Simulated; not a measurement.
Consider SnSe2, space group P-3m1.

```cif
data_structure
_symmetry_space_group_name_H-M 'P 1'
_symmetry_Int_Tables_number 1
_cell_length_a 3.8110
_cell_length_b 3.8110
_cell_length_c 6.1360
_cell_angle_alpha 90.000
_cell_angle_beta 90.000
_cell_angle_gamma 120.000
_cell_volume 77.18
loop_
_atom_site_label
_atom_site_type_symbol
_atom_site_fract_x
_atom_site_fract_y
_atom_site_fract_z
_atom_site_occupancy
Sn1 Sn 0.00000 0.00000 0.00000 1
Se2 Se 0.66667 0.33333 0.75100 1
Se3 Se 0.33333 0.66667 0.24900 1
```

Computed with an electronic-structure code: DFT, PBE, plane-wave PAW, default files, scalar-relativistic, independent-particle optical response without local fields. Settings: response mesh 6×6×2, line width 0.15 eV, cutoff 420 eV, fixed occupations. Excitons and phonon-assisted transitions are missing, and so are local fields; PBE gaps are as a rule too small, which pulls the onset down and ε∞ up.

What does the calculation give for the Im ε against photon energy?

Light drives vertical transitions, so the absorption sets in only above the least direct gap, 1.10 eV, apart from the broadening. The most distinct maxima of the Im ε (E ∥ x or y) lie at 3.85 and 8.45 eV, the highest at 3.85 eV. It passes 3 % of its top at 1.3 eV.

The Im ε has structure finer than the step of the table below, so its rows give means over 0.5 eV, whole bins alone (the curve runs from 0 to 15 eV). Peaks (eV: height): E ∥ x or y 3.85: 18.4, 8.45: 5.46; E ∥ z 1.85: 10.1, 5.10: 17.5, 5.75: 17.3, 8.45: 5.89.

The Im ε by photon energy; means over each step:

| photon energy (eV) | E ∥ x or y | E ∥ z |
| --- | --- | --- |
| 0.5 | 0 | 2.0e-5 |
| 1.0 | 0.0746 | 0.264 |
| 1.5 | 2.27 | 5.87 |
| 2.0 | 5.23 | 9.71 |
| 2.5 | 6.81 | 6.62 |
| 3.0 | 7.38 | 3.97 |
| 3.5 | 16.2 | 3.46 |
| 4.0 | 17.5 | 5.18 |
| 4.5 | 15.5 | 9.33 |
| 5.0 | 16.0 | 16.0 |
| 5.5 | 11.1 | 15.8 |
| 6.0 | 8.57 | 13.7 |
| 6.5 | 5.60 | 8.35 |
| 7.0 | 4.14 | 4.87 |
| 7.5 | 2.73 | 3.34 |
| 8.0 | 3.49 | 4.08 |
| 8.5 | 4.96 | 5.55 |
| 9.0 | 3.51 | 4.59 |
| 9.5 | 2.74 | 3.59 |
| 10.0 | 2.10 | 2.74 |
| 10.5 | 1.75 | 1.78 |
| 11.0 | 1.55 | 1.46 |
| 11.5 | 1.28 | 1.36 |
| 12.0 | 1.04 | 1.23 |
| 12.5 | 0.971 | 0.971 |
| 13.0 | 0.932 | 0.769 |
| 13.5 | 0.904 | 0.712 |
| 14.0 | 0.809 | 0.610 |
| 14.5 | 0.613 | 0.508 |

Run time: 14 s on 4 threads of Arm Neoverse V2, shared host (SCF and optical response, PBE, SnSe2, 3 atoms, k-mesh 7×7×4, cutoff 420 eV, dense mesh 6×6×2).

[Logs are printed without paths, hosts, clocks, repeated set-up lines and the standing remarks that a program may print on its own settings, such as how far it seeks lower states.]

[Hosts, paths, dates, database ids (printed as entryN), source tags and the programs' standing remarks are cut or masked in the printed files.]
